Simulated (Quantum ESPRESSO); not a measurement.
# MnBr2: magnetocrystalline anisotropy

Which axis do the moments of MnBr2 prefer, and by how much?

Method: PBE; plane waves with PseudoDojo 0.4.1 SR PBE standard potentials, then spin–orbit coupling on the fully relativistic files of the same set, in Quantum ESPRESSO 7.5.

The database entry behind the starting cell has ideal inner coordinates that were not refined, so it need not match the best structure at ambient conditions.

## 1. The starting structure

Symmetry: P-3m1, No. 164, trigonal system. The conventional cell has a = 3.820 Å, b = 3.820 Å, c = 6.190 Å, α = 90.00°, β = 90.00°, γ = 120.00°. Nearest to Mn lie 6 Br at 2.69 Å. Br has 3 Mn at 2.69 Å nearest. Farther neighbours and most contacts between anions are not listed.

The cell comes from the Crystallography Open Database.

The settings of this session are cheaper than careful work needs (see the inputs), so it shows what such settings give, not the properties of the crystal.

## 2. Collinear run on scalar-relativistic files

The input, pw.in:

```
&CONTROL
  calculation = 'scf'
  prefix = 'pwscf'
  outdir = './tmp'
  pseudo_dir = './pseudo'
  disk_io = 'low'
/
&SYSTEM
  ibrav = 0
  celldm(1) = 8
  nat = 3
  ntyp = 2
  ecutwfc = 72
  nbnd = 24
  occupations = 'smearing'
  smearing = 'fd'
  degauss = 0.00734986
  nspin = 2
  starting_magnetization(1) = 0.3
  starting_magnetization(2) = 0
/
&ELECTRONS
  conv_thr = 6d-11
  electron_maxstep = 150
  mixing_beta = 0.3
/
ATOMIC_SPECIES
Mn     54.9380 Mn.upf
Br     79.9040 Br.upf
CELL_PARAMETERS alat
   0.9023442245088    0.0000000000000    0.0000000000000
  -0.4511721122544    0.7814530213931    0.0000000000000
   0.0000000000000    0.0000000000000    1.4621755889292
ATOMIC_POSITIONS crystal
Mn      0.0000000000    0.0000000000    0.0000000000
Br      0.3333333333    0.6666666667    0.2500000000
Br      0.6666666667    0.3333333333    0.7500000000
K_POINTS automatic
6 6 6 0 0 0
```

Run with:

```bash
> OMP_NUM_THREADS=1 mpirun -n 4 pw.x -nk 4 -in pw.in > pw.out
```

Numbers of over 12 decimals in the logs are rounded to 6 here.

Log:

```text
Program PWSCF v.7.5 starts

     Message from routine setup:
     using ibrav=0 with symmetry is DISCOURAGED, use correct ibrav instead

     K-points division:     npool     =       4
     Subspace diagonalization in iterative solution of the eigenvalue problem:

     G-vector sticks info
     --------------------
     sticks:   dense  smooth     PW     G-vecs:    dense   smooth      PW
     Sum        1039    1039    301                43641    43641    6765

     Using Slab Decomposition

     bravais-lattice index     =            0
     lattice parameter (alat)  =       8.0000  a.u.
     unit-cell volume          =     527.8914 (a.u.)^3
     number of atoms/cell      =            3
     number of atomic types    =            2
     number of electrons       =        29.00
     number of Kohn-Sham states=           24
     kinetic-energy cutoff     =      72.0000  Ry
     charge density cutoff     =     288.0000  Ry
     scf convergence threshold =      6.0E-11
     mixing beta               =       0.3000
     number of iterations used =            8  plain     mixing
     Exchange-correlation= PBE
                           (   1   4   3   4   0   0   0)

     celldm(1)=   8.000000  celldm(2)=   0.000000  celldm(3)=   0.000000
     celldm(4)=   0.000000  celldm(5)=   0.000000  celldm(6)=   0.000000

     crystal axes: (cart. coord. in units of alat)
               a(1) = (   0.902344   0.000000   0.000000 )
               a(2) = (  -0.451172   0.781453   0.000000 )
               a(3) = (   0.000000   0.000000   1.462176 )

     reciprocal axes: (cart. coord. in units 2 pi/alat)
               b(1) = (  1.108225  0.639834 -0.000000 )
               b(2) = (  0.000000  1.279667  0.000000 )
               b(3) = (  0.000000 -0.000000  0.683912 )

     PseudoPot. # 1 for Mn read from file:
     Mn.upf
     Pseudo is Norm-conserving + core correction, Zval = 15.0
     Generated using ONCVPSP code by D. R. Hamann
     Using radial grid of 1464 points,  6 beta functions with:
                l(1) =   0
                l(2) =   0
                l(3) =   1
                l(4) =   1
                l(5) =   2
                l(6) =   2

     PseudoPot. # 2 for Br read from file:
     Br.upf
     Pseudo is Norm-conserving + core correction, Zval =  7.0
     Generated using ONCVPSP code by D. R. Hamann
     Using radial grid of 1098 points,  6 beta functions with:
                l(1) =   0
                l(2) =   0
                l(3) =   1
                l(4) =   1
                l(5) =   2
                l(6) =   2

     atomic species   valence    mass     pseudopotential
     Mn               15.00    54.93800     Mn( 1.00)
     Br                7.00    79.90400     Br( 1.00)

     Starting magnetic structure
     atomic species   magnetization
     Mn              0.300
     Br              0.000

     12 Sym. Ops., with inversion, found

   Cartesian axes

     site n.     atom                  positions (alat units)
         1        Mn     tau(   1) = (   0.0000000   0.0000000   0.0000000  )
         2        Br     tau(   2) = (  -0.0000000   0.5209687   0.3655439  )
         3        Br     tau(   3) = (   0.4511721   0.2604843   1.0966317  )

     number of k points=    34  Fermi-Dirac smearing, width (Ry)=  0.0073
                       cart. coord. in units 2pi/alat
        k(    1) = (   0.0000000   0.0000000   0.0000000), wk =   0.0046296
        k(    2) = (   0.0000000   0.0000000   0.1139854), wk =   0.0092593
        k(    3) = (   0.0000000   0.0000000   0.2279708), wk =   0.0092593
        k(    4) = (   0.0000000   0.0000000  -0.3419562), wk =   0.0046296
        k(    5) = (   0.0000000   0.2132779   0.0000000), wk =   0.0277778
        [... 29 further k-points ...]

     Dense  grid:    43641 G-vectors     FFT dimensions: (  40,  40,  64)

     Generating pointlists ...
     new r_m :   0.2625 (alat units)  2.1002 (a.u.) for type    1
     new r_m :   0.2625 (alat units)  2.1002 (a.u.) for type    2

     Initial potential from superposition of free atoms

     starting charge      28.9994, renormalised to      29.0000
     Starting wfcs are   18 randomized atomic wfcs +    6 random wfcs

     Self-consistent Calculation

     iteration #  1     ecut=    72.00 Ry     beta= 0.30
     Davidson diagonalization with overlap
     ethr =  1.00E-02,  avg # of iterations =  6.6

     Threshold (ethr) on eigenvalues was too large:
     Diagonalizing with lowered threshold

     Davidson diagonalization with overlap
     ethr =  2.55E-04,  avg # of iterations =  2.7

     total energy              =    -280.91585156 Ry
     estimated scf accuracy    <       0.07419855 Ry

     total magnetization       =     5.00 Bohr mag/cell
     absolute magnetization    =     5.00 Bohr mag/cell

     iteration #  2     ecut=    72.00 Ry     beta= 0.30
     Davidson diagonalization with overlap
     ethr =  2.56E-04,  avg # of iterations =  1.6

     total energy              =    -280.92819181 Ry
     estimated scf accuracy    <       0.02782637 Ry

     total magnetization       =     5.00 Bohr mag/cell
     absolute magnetization    =     5.00 Bohr mag/cell

     iteration #  3     ecut=    72.00 Ry     beta= 0.30
     Davidson diagonalization with overlap
     ethr =  9.60E-05,  avg # of iterations =  1.5

     total energy              =    -280.93483043 Ry
     estimated scf accuracy    <       0.00888425 Ry

     total magnetization       =     5.00 Bohr mag/cell
     absolute magnetization    =     5.00 Bohr mag/cell

     [... further iterations left out ...]

     iteration #  9     ecut=    72.00 Ry     beta= 0.30
     Davidson diagonalization with overlap
     ethr =  7.37E-11,  avg # of iterations =  3.1

     total energy              =    -280.93612062 Ry
     estimated scf accuracy    <          6.5E-09 Ry

     total magnetization       =     5.00 Bohr mag/cell
     absolute magnetization    =     5.00 Bohr mag/cell

     iteration # 10     ecut=    72.00 Ry     beta= 0.30
     Davidson diagonalization with overlap
     ethr =  2.25E-11,  avg # of iterations =  2.2

     total energy              =    -280.93612063 Ry
     estimated scf accuracy    <          1.3E-09 Ry

     total magnetization       =     5.00 Bohr mag/cell
     absolute magnetization    =     5.00 Bohr mag/cell

     iteration # 11     ecut=    72.00 Ry     beta= 0.30
     Davidson diagonalization with overlap
     ethr =  4.47E-12,  avg # of iterations =  2.0

     total energy              =    -280.93612063 Ry
     estimated scf accuracy    <          1.4E-10 Ry

     total magnetization       =     5.00 Bohr mag/cell
     absolute magnetization    =     5.00 Bohr mag/cell

     iteration # 12     ecut=    72.00 Ry     beta= 0.30
     Davidson diagonalization with overlap
     ethr =  4.93E-13,  avg # of iterations =  2.0

     Magnetic moment per site  (integrated on atomic sphere of radius R)
     atom   1 (R=0.263)  charge= 13.2857  magn=  4.4360
     atom   2 (R=0.263)  charge=  5.2485  magn=  0.1108
     atom   3 (R=0.263)  charge=  5.2485  magn=  0.1108

     End of self-consistent calculation

     [... lines left out ...]
     the Fermi energy is     6.0101 ev

!    total energy              =    -280.93612063 Ry
     estimated scf accuracy    <          1.9E-11 Ry
     smearing contrib. (-TS)   =      -0.00000945 Ry
     internal energy E=F+TS    =    -280.93611118 Ry

     The total energy is F=E-TS. E is the sum of the following terms:
     one-electron contribution =    -191.19474247 Ry
     hartree contribution      =     104.70065420 Ry
     xc contribution           =     -57.51342670 Ry
     ewald contribution        =    -136.92859621 Ry

     total magnetization       =     5.00 Bohr mag/cell
     absolute magnetization    =     5.00 Bohr mag/cell

     convergence has been achieved in  12 iterations

=------------------------------------------------------------------------------=
   JOB DONE.
=------------------------------------------------------------------------------=
```

The job ended after 32 s (4 MPI ranks of Arm Neoverse V2, shared host; peak memory 0.48 GiB).

Spin moment in the atom's sphere by atom:

```csv
atom,spin moment in the atom's sphere (μB)
Mn1,4.44
Br2,0.11
Br3,0.11
```

Numbers from this step:

* smearing term TS: 1.29e-4 eV
* magnetization: 5 μB
* absolute magnetization: 5 μB
* final state: ferromagnetic

## 3. One pass along [001] on 8×8×8

Each pass runs in a folder of its own that holds a copy of a collinear save from that input. The collinear spin density is turned to the axis, and its potential is diagonalised once with spin–orbit coupling on fully relativistic PseudoDojo files; the sums over occupied states, with the smearing term, are then compared.

The input, pass.in:

```
&CONTROL
  calculation = 'nscf'
  prefix = 'pwscf'
  outdir = './tmp'
  pseudo_dir = './pseudo_fr'
  disk_io = 'nowf'
/
&SYSTEM
  ibrav = 0
  celldm(1) = 8
  nat = 3
  ntyp = 2
  ecutwfc = 72
  nbnd = 44
  occupations = 'smearing'
  smearing = 'fd'
  degauss = 0.00734986
  noncolin = .true.
  lspinorb = .true.
  lforcet = .true.
  starting_magnetization(1) = 0.3
  angle1(1) = 0
  angle2(1) = 0
  starting_magnetization(2) = 0
  angle1(2) = 0
  angle2(2) = 0
/
&ELECTRONS
  conv_thr = 6d-11
  electron_maxstep = 150
  mixing_beta = 0.3
  startingpot = 'file'
  startingwfc = 'random'
  diago_thr_init = 1d-09
  diago_full_acc = .true.
/
ATOMIC_SPECIES
Mn     54.9380 Mn.upf
Br     79.9040 Br.upf
CELL_PARAMETERS alat
   0.9023442245088    0.0000000000000    0.0000000000000
  -0.4511721122544    0.7814530213931    0.0000000000000
   0.0000000000000    0.0000000000000    1.4621755889292
ATOMIC_POSITIONS crystal
Mn      0.0000000000    0.0000000000    0.0000000000
Br      0.3333333333    0.6666666667    0.2500000000
Br      0.6666666667    0.3333333333    0.7500000000
K_POINTS automatic
8 8 8 0 0 0
```

Run with:

```bash
> OMP_NUM_THREADS=1 mpirun -n 4 pw.x -nk 4 -in pass.in > pass.out
```

Log:

```text
[banner, memory and clock lines left out]
Program PWSCF v.7.5 starts

     Fixed quantization axis for GGA:     0.000000    0.000000    1.000000
     Message from routine setup:
     using ibrav=0 with symmetry is DISCOURAGED, use correct ibrav instead

     bravais-lattice index     =            0
     lattice parameter (alat)  =       8.0000  a.u.
     unit-cell volume          =     527.8914 (a.u.)^3
     number of atoms/cell      =            3
     number of atomic types    =            2
     number of electrons       =        29.00
     number of Kohn-Sham states=           44
     kinetic-energy cutoff     =      72.0000  Ry
     charge density cutoff     =     288.0000  Ry
     Exchange-correlation= PBE
                           (   1   4   3   4   0   0   0)
     Noncollinear calculation with spin-orbit

     [... lines left out ...]
     PseudoPot. # 1 for Mn read from file:
     Mn.upf
     Pseudo is Norm-conserving + core correction, Zval = 15.0

     PseudoPot. # 2 for Br read from file:
     Br.upf
     Pseudo is Norm-conserving + core correction, Zval =  7.0

     atomic species   valence    mass     pseudopotential
     Mn               15.00    54.93800     Mn( 1.00)
     Br                7.00    79.90400     Br( 1.00)

     12 Sym. Ops., with inversion, found

   Cartesian axes

     site n.     atom                  positions (alat units)
         1        Mn     tau(   1) = (   0.0000000   0.0000000   0.0000000  )
         2        Br     tau(   2) = (  -0.0000000   0.5209687   0.3655439  )
         3        Br     tau(   3) = (   0.4511721   0.2604843   1.0966317  )

     number of k points=    65  Fermi-Dirac smearing, width (Ry)=  0.0073

     Dense  grid:    43641 G-vectors     FFT dimensions: (  40,  40,  64)

     Generating pointlists ...
     new r_m :   0.2625 (alat units)  2.1002 (a.u.) for type    1
     new r_m :   0.2625 (alat units)  2.1002 (a.u.) for type    2
     Message from routine read_rhog:
     some spin components not found

 -----------
Spin angles Theta, Phi (degree) =   0.0000  0.0000
 -----------

     The potential is recalculated from file :
     [... lines left out ...]
     Starting wfcs are random

     Band Structure Calculation
     Davidson diagonalization with overlap

     ethr =  1.00E-09,  avg # of iterations = 48.5

     End of band structure calculation

------
 eband, Ef (eV) =   -394.035259        6.031788
------
     [... lines left out ...]
     the Fermi energy is     6.0318 ev
     (compare with:     6.0101 eV, computed in scf)
```

The job ended after 2 min (4 MPI ranks; peak memory 0.45 GiB; 7.9 min of CPU time).

## 4. One pass along [100] on 8×8×8

Changes to pass.in since step 3:

```diff
@@ -21,6 +21,6 @@
   starting_magnetization(1) = 0.3
-  angle1(1) = 0
+  angle1(1) = 90
   angle2(1) = 0
   starting_magnetization(2) = 0
-  angle1(2) = 0
+  angle1(2) = 90
   angle2(2) = 0
```

Log:

```text
     [... lines left out ...]
Program PWSCF v.7.5 starts
     [... lines left out ...]
     number of atoms/cell      =            3
     [... lines left out ...]
     number of electrons       =        29.00
     number of Kohn-Sham states=           44
     kinetic-energy cutoff     =      72.0000  Ry
     charge density cutoff     =     288.0000  Ry
     [... lines left out ...]
     Noncollinear calculation with spin-orbit
     [... lines left out ...]
      4 Sym. Ops., with inversion, found
     [... lines left out ...]
     number of k points=   150  Fermi-Dirac smearing, width (Ry)=  0.0073
     [... lines left out ...]
Spin angles Theta, Phi (degree) =  90.0000  0.0000
     [... lines left out ...]
     the Fermi energy is     6.0285 ev
     (compare with:     6.0101 eV, computed in scf)
```

The job ended after 4.4 min (4 MPI ranks; peak memory 0.45 GiB; 18 min of CPU time).

## 5. One pass along [210] on 8×8×8

Changes to pass.in since step 4:

```diff
@@ -22,6 +22,6 @@
   angle1(1) = 90
-  angle2(1) = 0
+  angle2(1) = 30
   starting_magnetization(2) = 0
   angle1(2) = 90
-  angle2(2) = 0
+  angle2(2) = 30
 /
```

Log:

```text
     [... lines left out ...]
Program PWSCF v.7.5 starts
     [... lines left out ...]
     number of atoms/cell      =            3
     [... lines left out ...]
     number of electrons       =        29.00
     number of Kohn-Sham states=           44
     kinetic-energy cutoff     =      72.0000  Ry
     charge density cutoff     =     288.0000  Ry
     [... lines left out ...]
     Noncollinear calculation with spin-orbit
     [... lines left out ...]
      4 Sym. Ops., with inversion, found
     [... lines left out ...]
     number of k points=   150  Fermi-Dirac smearing, width (Ry)=  0.0073
     [... lines left out ...]
Spin angles Theta, Phi (degree) =  90.0000 30.0000
     [... lines left out ...]
     the Fermi energy is     6.0285 ev
     (compare with:     6.0101 eV, computed in scf)
```

Wall time 4.4 min (4 MPI ranks); peak memory 0.45 GiB; 18 min of CPU time.

## 6. The smearing term

The sum of energies times occupations is what pw.x prints as eband (for fewer than 100 k points). With Fermi–Dirac smearing the quantity to compare holds −TS as well, computed here from the energies and weights in the run's XML file (meV a cell, from the first axis, mesh 8×8×8):

```csv
axis,plain sum,−TS,free energy
[001],0.0000,0.0000,0.0000
[100],0.0271,0.0022,0.0294
[210],0.0271,0.0022,0.0294
```

## 7. Side by side

A pass yields neither state nor moment: for the force theorem these columns are the collinear run's. Anisotropy, by row:

```csv
way,mesh,axis,state,energy less the first axis' (meV a primitive cell),largest spin moment (μB),CPU time (s)
force theorem,8x8x8,[001],ferromagnetic,0,4.436,472.5
force theorem,8x8x8,[100],ferromagnetic,0.02937,4.436,1055
force theorem,8x8x8,[210],ferromagnetic,0.02937,4.436,1064
```

## 8. Outcome

- state: ferromagnetic
- largest spin moment: 4.44 μB
- easy axis of those tried: not resolved
- energy along [100] less [001] (force theorem): 0.0294 meV a primitive cell, 0.060 MJ/m³

On 8×8×8, leaving out the smearing term would shift a difference by 0.0022 meV, against 0.029 meV for the largest. Differences this small usually change with the mesh, so the easy axis is taken as not resolved. One mesh cannot show that the size is converged. Shape anisotropy is not included. The moments were started parallel in the primitive cell; if the crystal orders otherwise, its anisotropy is another. Energies are free energies at an electronic temperature of 1160 K, which lowers moments and differences where the moments are itinerant. No Hubbard term acts here. In such compounds local and semilocal functionals without one often delocalise the d electrons, and can shrink or lose moments and miss the size, sign and order of the couplings. The cutoff lies under the 96 Ry that these files are usually run at.

[Logs and program files are shortened in this print: banners, set-up blocks, solver, clock and traceback lines can be left out without a mark of their own.]

[Logs are printed without paths, hosts, clocks, repeated set-up lines and the standing remarks that a program may print on its own settings, such as how far it seeks lower states.]

[Hosts, paths, dates, database ids (printed as entryN), source tags and the programs' standing remarks are cut or masked in the printed files.]

[Where a cell is said to come from a database of computed structures, the database is the Materials Project.]
